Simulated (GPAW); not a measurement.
# Monolayer T-MgBr2: surface electronic structure, part 2 of 3

Wanted: the bands by layer, the work function or ionisation potential, and valence spectra of monolayer T-MgBr2.

GPAW 26.7.0; DFT, PBEsol, PAW datasets of GPAW, plane waves, scalar-relativistic.

So far, gap on the k-mesh (eV): step 2 (relaxation) 4.83.

## 3. Bands by layer

The main run: bands along the zone's path, the DOS and the planar potential.

run.py reads:

```python
import json
import numpy as np
from ase import Atoms
from ase.parallel import paropen
from gpaw import GPAW, PW, FermiDirac, Mixer, MixerDif, setup_paths

setup_paths.insert(0, '.')
atoms = Atoms(['Br', 'Mg', 'Br'],
              cell=[[3.797357, -1.2e-05, 0.0], [-1.898689, 3.288601, 0.0], [0.0, 0.0, 18.13]],
              scaled_positions=[[0.333333, 0.666666, 0.583562], [-0.0, -0.0, 0.5], [0.666667, 0.333334, 0.416438]],
              pbc=(True, True, True))
params = dict(mode=PW(420),
              xc='PBEsol',
              kpts={'size': (12, 12, 1), 'gamma': True},
              occupations=FermiDirac(0.02),
              nbands=-8,
              maxiter=200,
              txt='gs.txt',
              mixer=Mixer(0.05, 8, 80))
atoms.calc = calc = GPAW(**params)
atoms.get_potential_energy()
ef = calc.get_fermi_level()
nk, ns = len(calc.get_ibz_k_points()), calc.get_number_of_spins()
out = dict(free=atoms.get_potential_energy(force_consistent=True), ef=ef, nel=calc.get_number_of_electrons(), cell=atoms.cell[:], frac=atoms.get_scaled_positions(wrap=False),
           eig=[[calc.get_eigenvalues(k, s) for k in range(nk)] for s in range(ns)], forces=atoms.get_forces(apply_constraint=False))
out['v'] = calc.get_electrostatic_potential().mean(axis=(0, 1))
out['site_potential'] = calc.get_atomic_electrostatic_potentials()
dos = calc.dos(shift_fermi_level=False)
e = ef + np.arange(-30, 12, 0.05)
out['e'], out['dos'] = e - ef, dos.raw_dos(e, width=0.12)
kpts = [[0.333333, 0.333333, 0.0], [0.316667, 0.316667, 0.0], [0.3, 0.3, 0.0], [0.283333, 0.283333, 0.0], ..., [0.35, 0.3, 0.0]]  # list cut here
bands = calc.fixed_density(kpts=kpts, symmetry='off', txt='bands.txt', convergence={'bands': -2})
out['band_e'] = [[bands.get_eigenvalues(k, s) for k in range(len(kpts))] for s in range(ns)]
bands.write('bands.gpw', mode='all')
with paropen('out.json', 'w') as f:
    json.dump(out, f, default=lambda a: a.tolist())
```

Launch:

```bash
> gpaw-setup -f PBEsol Br > setup.log
> gpaw-setup -f PBEsol Mg > setup.log
> OMP_NUM_THREADS=1 mpirun -n 4 gpaw python run.py > run.log
```

Numbers of over 12 decimals in the logs are rounded to 6 here.

What it wrote:

```text
__  _  _
 | _ |_)|_||  |
 |__||  | ||/\| - 26.7.0

units:  Angstrom and eV
cores:  4
OpenMP: True

Versions:

Paths:

Git-hashes:

OMP_NUM_THREADS: 1

Environment variables:
  GPAW_CPUPY:          False
  GPAW_DEBUG:          False
  GPAW_MPI_BACKEND:    cgpaw
  GPAW_MPI_OPTIONS:    None
  GPAW_NO_C_EXTENSION: False
  GPAW_NO_GPU_MPI:     False
  GPAW_TRACE:          False
  GPAW_USE_GPUS:       False

Input parameters:
  mode=PW(ecut=420.0),
  kpts=MonkhorstPack(size=(12, 12, 1), gamma=True),
  maxiter=200,
  mixer=Pulay(name='pulay', nmaxold=8, beta=0.05, weight=80, sigma=0.015, g_ss=None),
  nbands=-8,
  occupations=Occupations(name='fermi-dirac', width=0.02, fixmagmom=False),
  xc=XC(name='PBEsol')

Diagonalizing LCAO Hamiltonian
Converting LCAO to pw mode

        Br

       Mg
            Br

Atoms  # Å, Bohr magnetons
|   | symbol |         x |        y |         z |    initial magnetic moments |
|---|--------|-----------|----------|-----------|-----------------------------|
| 0 |     Br | -0.000007 | 2.192394 | 10.579979 | ( 0.0000,  0.0000,  0.0000) |
| 1 |     Mg |  0.000000 | 0.000000 |  9.065000 | ( 0.0000,  0.0000,  0.0000) |
| 2 |     Br |  1.898675 | 1.096195 |  7.550021 | ( 0.0000,  0.0000,  0.0000) |

Unit cell  # Å
| periodic |         x |         y |         z |   lengths |     angles |
|----------|-----------|-----------|-----------|-----------|------------|
|      yes |  3.797357 | -0.000012 |  0.000000 |  3.797357 |  90.000000 |
|      yes | -1.898689 |  3.288601 |  0.000000 |  3.797357 |  90.000000 |
|      yes |  0.000000 |  0.000000 | 18.130000 | 18.130000 | 120.000368 |

Number of symmetries: 2
Symmetry operations  # r_c * U_cc + t_c -> r_c
|   | kind |            matrix            |
|---|------|------------------------------|
| 0 |  E   |  1, 0, 0,  0, 1, 0,  0, 0, 1 |
| 1 |  i   | -1, 0, 0,  0,-1, 0,  0, 0,-1 |

BZ-sampling:
  Number of BZ points: 144
  Number of IBZ points: 74

  Monkhorst-Pack size: [12, 12, 1]
  Monkhorst-Pack shift: [0.041667, 0.041667, 0.0]

K-points  # in reciprocal-cell coordinates
|     |                                coordinates |     weight |
|-----|--------------------------------------------|------------|
|   0 | ( -0.00000000,  -0.00000000,   0.00000000) | 0.00694444 |
|   1 | ( -0.00000000,   0.08333333,   0.00000000) | 0.01388889 |
|   2 | ( -0.00000000,   0.16666667,   0.00000000) | 0.01388889 |
|   3 | ( -0.00000000,   0.25000000,   0.00000000) | 0.01388889 |
|   4 | ( -0.00000000,   0.33333333,   0.00000000) | 0.01388889 |
|   5 | ( -0.00000000,   0.41666667,   0.00000000) | 0.01388889 |
|   6 | ( -0.00000000,   0.50000000,   0.00000000) | 0.00694444 |
|   7 | (  0.08333333,  -0.41666667,   0.00000000) | 0.01388889 |
|   8 | (  0.08333333,  -0.33333333,   0.00000000) | 0.01388889 |
|   9 | (  0.08333333,  -0.25000000,   0.00000000) | 0.01388889 |
| ... |                                            |            |
|  73 | (  0.50000000,   0.50000000,   0.00000000) | 0.00694444 |

Plane wave coefficients: 4461
Cutoff: 420.0 eV

Spin-components: 1 (collinear spins)
Bands:           20
Projectors:      15
Spin-degeneracy: 2
Datatype:        complex128

  Storage: CPU
  Wave functions: 104_594_560 bytes (26_148_640 per core)
  Projectors: 115_054_016 bytes (28_763_504 per core)

Parallelization:
  kpt:    4
  domain: 1
  band:   1

Density:
  Valence electrons: 24.0
  Components: 1
  Grid points: [18 18 90]
  Charge: 0.0  # |e|

Potential:
  Grid points: [18 18 90]

species:
  Br:
    name:    Bromine
    Z:       35.0
    valence: 7
    core:    28
    charge:  0.0  # [|e|]
    compensation charges:
      type: gauss
      rc: 0.35  # [Å]
      lmax: 2
    cutoffs:
      filter: 1.98  # [Å]
      core: 2.38  # [Å]
    projectors
    | kind |    occ | energy [eV] | rcut [Å] |
    |------|--------|-------------|----------|
    |   4s |  2.000 |     -20.120 |    1.111 |
    |   4p |  5.000 |      -7.856 |    1.111 |
    |    s |        |       7.091 |    1.111 |
    |    p |        |      19.355 |    1.111 |
    |    d |        |       0.000 |    1.111 |

    Using partial waves for Br as LCAO basis

  Mg:
    name:    Magnesium
    Z:       12.0
    valence: 10
    core:    2
    charge:  0.0  # [|e|]
    compensation charges:
      type: gauss
      rc: 0.33  # [Å]
      lmax: 2
    cutoffs:
      filter: 1.86  # [Å]
      core: 0.54  # [Å]
    projectors
    | kind |    occ | energy [eV] | rcut [Å] |
    |------|--------|-------------|----------|
    |   2s |  2.000 |     -79.588 |    1.090 |
    |   3s |  2.000 |      -4.679 |    1.090 |
    |   2p |  6.000 |     -46.550 |    1.085 |
    |   3p |  0.000 |      -1.306 |    1.085 |
    |    d |        |       0.000 |    1.037 |

    Using partial waves for Mg as LCAO basis

Reference energy: -147148.398459  # eV

eigensolver:
  PPCG
  Converge bands: occupied
  niter=2

density mixing:
  Pulay-Mixer
  Linear mixing parameters: 0.05
  Old densities: 8
  Fourier metric: weight=80, sigma=0.015

occupation numbers:
  Fermi-Dirac:
    width: 0.0200  # eV

poisson solver:
  ecut: 3360.0  # eV

xc functional:
  name: PBEsol with 2 nearest neighbor stencil

Initialization done in: 1.210 s

convergence criteria:
- Maximum [total energy] change in last 3 cyles: 0.0005 eV / valence electron
- Maximum integral of absolute [dens]ity change: 0.0001 electrons / valence electron
- Maximum integral of absolute [eigenst]ate change: 4e-08 eV^2 / valence electron
maximum number of iterations: 200

SCF iterations
|iter     |     time |      energy | eigst |  dens |
|---------|----------|-------------|-------|-------|
|iter:   1|       0s |  -10.108602 | -0.38 |       |
|iter:   2|       3s |  -10.084654 | -1.86 | -1.34 |
|iter:   3|       6s |   -9.963407 | -1.88 | -1.38 |
|iter:   4|       9s |   -9.963101 | -2.64 | -1.71 |
|iter:   5|      11s |   -9.963976c| -2.58 | -1.80 |
|iter:   6|      14s |   -9.963837c| -3.16 | -2.23 |
|iter:   7|      17s |   -9.962757c| -3.82 | -2.57 |
|iter:   8|      20s |   -9.962753c| -4.52 | -3.19 |
|iter:   9|      23s |   -9.962752c| -4.93 | -3.45 |
|iter:  10|      25s |   -9.962754c| -5.37 | -3.93 |
|iter:  11|      28s |   -9.962753c| -5.71 | -3.99 |
|iter:  12|      31s |   -9.962753c| -6.14 | -4.87c|
|iter:  13|      34s |   -9.962753c| -6.50 | -5.25c|
|iter:  14|      37s |   -9.962753c| -6.90 | -5.76c|
|iter:  15|      39s |   -9.962753c| -7.28 | -5.78c|
|iter:  16|      41s |   -9.962753c| -7.66c| -6.16c|

Converged in 16 steps
SCF loop duration: 43.427 s (2.714 s/step)
Energy contributions relative to reference atoms: (reference = -147148.398459)

Energy contributions:
  Kinetic:          12.860237
  Coulomb:         -11.815701
  Zero:             -0.115904
  External:          0.000000
  Xc:              -10.891385
  Entropy:          -0.000000
  Spinorbit:         0.000000
  ----------------------------
  Free energy:      -9.962753
  Extrapolated:     -9.962753

dipole moment: (-2.724802, -4.719495, -0.000027)  # |e|*Ang

Fermi level: -1.905
Eigenvalues  # (at kpt = [-0.000, -0.000, 0.000])
| band index |      eig [eV] | occ [0-2] |
|------------|---------------|-----------|
|          0 |       -78.297 |     2.000 |
|        ... |               |           |
|          4 |       -18.084 |     2.000 |
|          5 |       -17.561 |     2.000 |
|          6 |        -7.382 |     2.000 |
|          7 |        -4.981 |     2.000 |
|          8 |        -4.710 |     2.000 |
|          9 |        -4.710 |     2.000 |
|         10 |        -4.387 |     2.000 |
|         11 |        -4.387 |     2.000 |
|         12 |         0.447 |     0.000 |
|         13 |         1.575 |     0.000 |
|         14 |         2.701 |     0.000 |
|         15 |         2.759 |     0.000 |
|         16 |         3.743 |     0.000 |
|         17 |         4.602 |     0.000 |
|         18 |         4.602 |     0.000 |
|         19 |         4.840 |     0.000 |

Gap: 4.834 eV
Transition (v -> c):
  (s=0, k=0, n=11, [-0.00, -0.00, 0.00]) -> (s=0, k=0, n=12, [-0.00, -0.00, 0.00])
No difference between direct/indirect transitions

Forces  # eV/Ang
|        x |        y |        z |
|----------|----------|----------|
|  0.00000 |  0.00001 | -0.01762 |  # Br   0
|  0.00000 |  0.00000 |  0.00000 |  # Mg   1
| -0.00000 | -0.00001 |  0.01762 |  # Br   2

Force computation time: 0.180  # s
```

Run time: 75 s. Hardware: 4 MPI ranks of Arm Neoverse V1, shared host.

Numbers from this step:

```
free energy  : -9.963 eV
Fermi energy : -1.905 eV
```

A(k,E), total over k along the path and E. Zero: valence-band maximum.

Ten even steps from '_' (0.02 eV⁻¹) to '@' (4.36 eV⁻¹), each cell a mean:
```
________....::--======++++++====----::::::::--====--..______
::::::::::::::::....--......::::..::--::::..::....__..::::::
________________::::..::::::....::::::::::::......::::______
__________________..::......::::__________..::::..__________
______________________::::::________________________________
____________________________________________________________
____________________________________________________________
____________________________________________________________
____________________________________________________________
____________________________________________________________
____________________________________________________________
____________________________________________________________
______________....::==++****==--::::....____________________
----------==**##%%%%@@@@@@@@@@@@##******++++++++++====------
------++**++==--==++--......--============++++++++====------
::------------==--..__________..::--::------::::--==++----::
======--------..__________________..--::..__________..--====
++====------::::::::::......::::::::::------::::::------==++
..::::::::..______..............______..::--------------::..
______________________________________________..____________
____________________________________________________________
____________________________________________________________
```
Columns: k along the path (Å⁻¹) from 0 to 2.61; rows upwards: E (eV) from -5.22 to 7.20.

A(k,E), top over k along the path and E. Zero: valence-band maximum.

Ten even steps from '_' (0.01 eV⁻¹) to '@' (1.48 eV⁻¹), each cell a mean:
```
__________..::::==----------------::::::::::::----::..______
............::::....::......::::..::::............____......
________________::..__::::::....::..........____......______
__________________..::..__..::..____________......__________
______________________..::..________________________________
____________________________________________________________
____________________________________________________________
____________________________________________________________
____________________________________________________________
____________________________________________________________
____________________________________________________________
____________________________________________________________
______________..::--==******==--::::....____________________
----------==**##%%%%@@@@@@@@@@@@##****++++++++++++==--------
------==**++==--==++--......--==============++++++====------
::------::----==--..____________::::::----::::::::====----::
====----------..__________________..::::..__________..--====
====------::::::::................::::----::::::::::----====
....::::....________..........________..::::------::::::::..
____________________________________________________________
____________________________________________________________
____________________________________________________________
```
Columns: k along the path (Å⁻¹) from 0 to 2.61; rows upwards: E (eV) from -5.22 to 7.20.

A(k,E), middle over k along the path and E. Zero: valence-band maximum.

Values in eV⁻¹, 12 rows by 16 columns, each cell a mean:
```
0.284 0.282 0.293 0.281 0.145 0.104 0.055 0.080 0.128 0.203 0.210 0.251 0.306 0.231 0.171 0.279
0.078 0.070 0.047 0.047 0.129 0.111 0.087 0.092 0.140 0.153 0.211 0.234 0.231 0.245 0.178 0.083
0.010 0.010 0.008 0.008 0.010 0.054 0.119 0.093 0.018 0.010 0.014 0.026 0.037 0.022 0.012 0.011
0.005 0.005 0.005 0.004 0.004 0.006 0.008 0.007 0.005 0.005 0.006 0.007 0.008 0.006 0.006 0.005
0.004 0.004 0.004 0.004 0.004 0.004 0.004 0.004 0.004 0.004 0.004 0.005 0.005 0.005 0.004 0.004
0.005 0.005 0.005 0.005 0.006 0.006 0.007 0.007 0.006 0.006 0.006 0.006 0.006 0.006 0.005 0.005
0.014 0.015 0.016 0.019 0.025 0.043 0.068 0.054 0.034 0.024 0.019 0.017 0.016 0.015 0.014 0.014
0.191 0.173 0.170 0.175 0.199 0.251 0.232 0.246 0.228 0.199 0.198 0.200 0.202 0.175 0.176 0.191
0.090 0.164 0.189 0.181 0.134 0.041 0.023 0.027 0.084 0.136 0.130 0.164 0.181 0.211 0.187 0.093
0.342 0.269 0.241 0.232 0.227 0.222 0.215 0.218 0.226 0.236 0.248 0.160 0.128 0.136 0.206 0.338
0.038 0.049 0.039 0.028 0.030 0.040 0.048 0.045 0.034 0.029 0.046 0.111 0.131 0.124 0.086 0.040
0.007 0.007 0.006 0.006 0.006 0.006 0.006 0.006 0.006 0.006 0.006 0.008 0.009 0.008 0.007 0.007
```
Columns: k along the path (Å⁻¹) from 0 to 2.61; rows upwards: E (eV) from -5.22 to 7.20.

Peaks of A(k,E) at the labelled points: for each region the eleven nearest the zero at most, each over 6 % of that point's highest, and the highest may be left out; weight and spread sum the levels within three half widths or 0.3 eV, so near peaks share levels. Peaks of the spectral function, the first 40 of 56 rows:

| point | weight on | E (eV) | A (1/eV) | weight near the peak | rms spread of levels (eV) |
| --- | --- | --- | --- | --- | --- |
| K | total | -2.98 | 2.506 | 1 | 0 |
| K | total | -2.46 | 4.56 | 2 | 0 |
| K | total | -1.86 | 2.466 | 1 | 0 |
| K | total | -0.72 | 4.322 | 2 | 0 |
| K | total | 6.4 | 2.157 | 1 | 0 |
| K | top | -2.98 | 0.725 | 0.287 | 0 |
| K | top | -2.46 | 1.353 | 0.59 | 0 |
| K | top | -1.84 | 0.881 | 0.367 | 0 |
| K | top | -0.72 | 1.362 | 0.63 | 0 |
| K | top | 6.4 | 0.482 | 0.223 | 0 |
| K | middle | -2.98 | 0.359 | 0.143 | 0 |
| K | middle | -2.46 | 0.713 | 0.321 | 0 |
| K | middle | -1.86 | 0.119 | 0.031 | 0 |
| K | middle | -0.72 | 0.516 | 0.239 | 0 |
| K | middle | 6.4 | 0.826 | 0.384 | 0 |
| Γ | total | -3 | 2.156 | 1 | 0 |
| Γ | total | -0.32 | 5.51 | 5 | 0.225 |
| Γ | total | -0.02 | 5.158 | 4 | 0.161 |
| Γ | total | 4.84 | 2.186 | 1 | 0 |
| Γ | total | 5.96 | 2.246 | 1 | 0 |
| Γ | total | 7.12 | 4.185 | 2 | 0.029 |
| Γ | top | -3 | 0.552 | 0.255 | 0 |
| Γ | top | -0.32 | 1.886 | 1.71 | 0.221 |
| Γ | top | -0.02 | 1.852 | 1.417 | 0.161 |
| Γ | top | 4.84 | 0.633 | 0.289 | 0 |
| Γ | top | 5.96 | 0.697 | 0.313 | 0 |
| Γ | top | 7.12 | 1.072 | 0.511 | 0.028 |
| Γ | middle | -3 | 0.634 | 0.298 | 0 |
| Γ | middle | -0.56 | 0.332 | 0.256 | 0.135 |
| Γ | middle | -0.34 | 0.393 | 0.343 | 0.225 |
| Γ | middle | -0.02 | 0.259 | 0.229 | 0.157 |
| Γ | middle | 4.84 | 0.326 | 0.152 | 0 |
| Γ | middle | 5.96 | 0.214 | 0.097 | 0 |
| Γ | middle | 7.12 | 0.114 | 0.052 | 0.026 |
| M | total | -3.46 | 2.296 | 1 | 0 |
| M | total | -2.9 | 2.317 | 1 | 0 |
| M | total | -1.18 | 3.498 | 2 | 0.085 |
| M | total | -0.64 | 3.207 | 2 | 0.106 |
| M | total | -0.5 | 3.1 | 2 | 0.106 |
| M | total | 5.44 | 2.173 | 1 | 0 |

[end of part 2 of 3]

[Logs are printed without paths, hosts, clocks, repeated set-up lines and the standing remarks that a program may print on its own settings, such as how far it seeks lower states.]

[Hosts, paths, dates, database ids (printed as entryN), source tags and the programs' standing remarks are cut or masked in the printed files.]

[Maps of the electrostatic potential energy from the unnamed code leave out the sawtooth potential of an applied field or a dipole correction, so their vacuum need not be flat; work functions include it.]
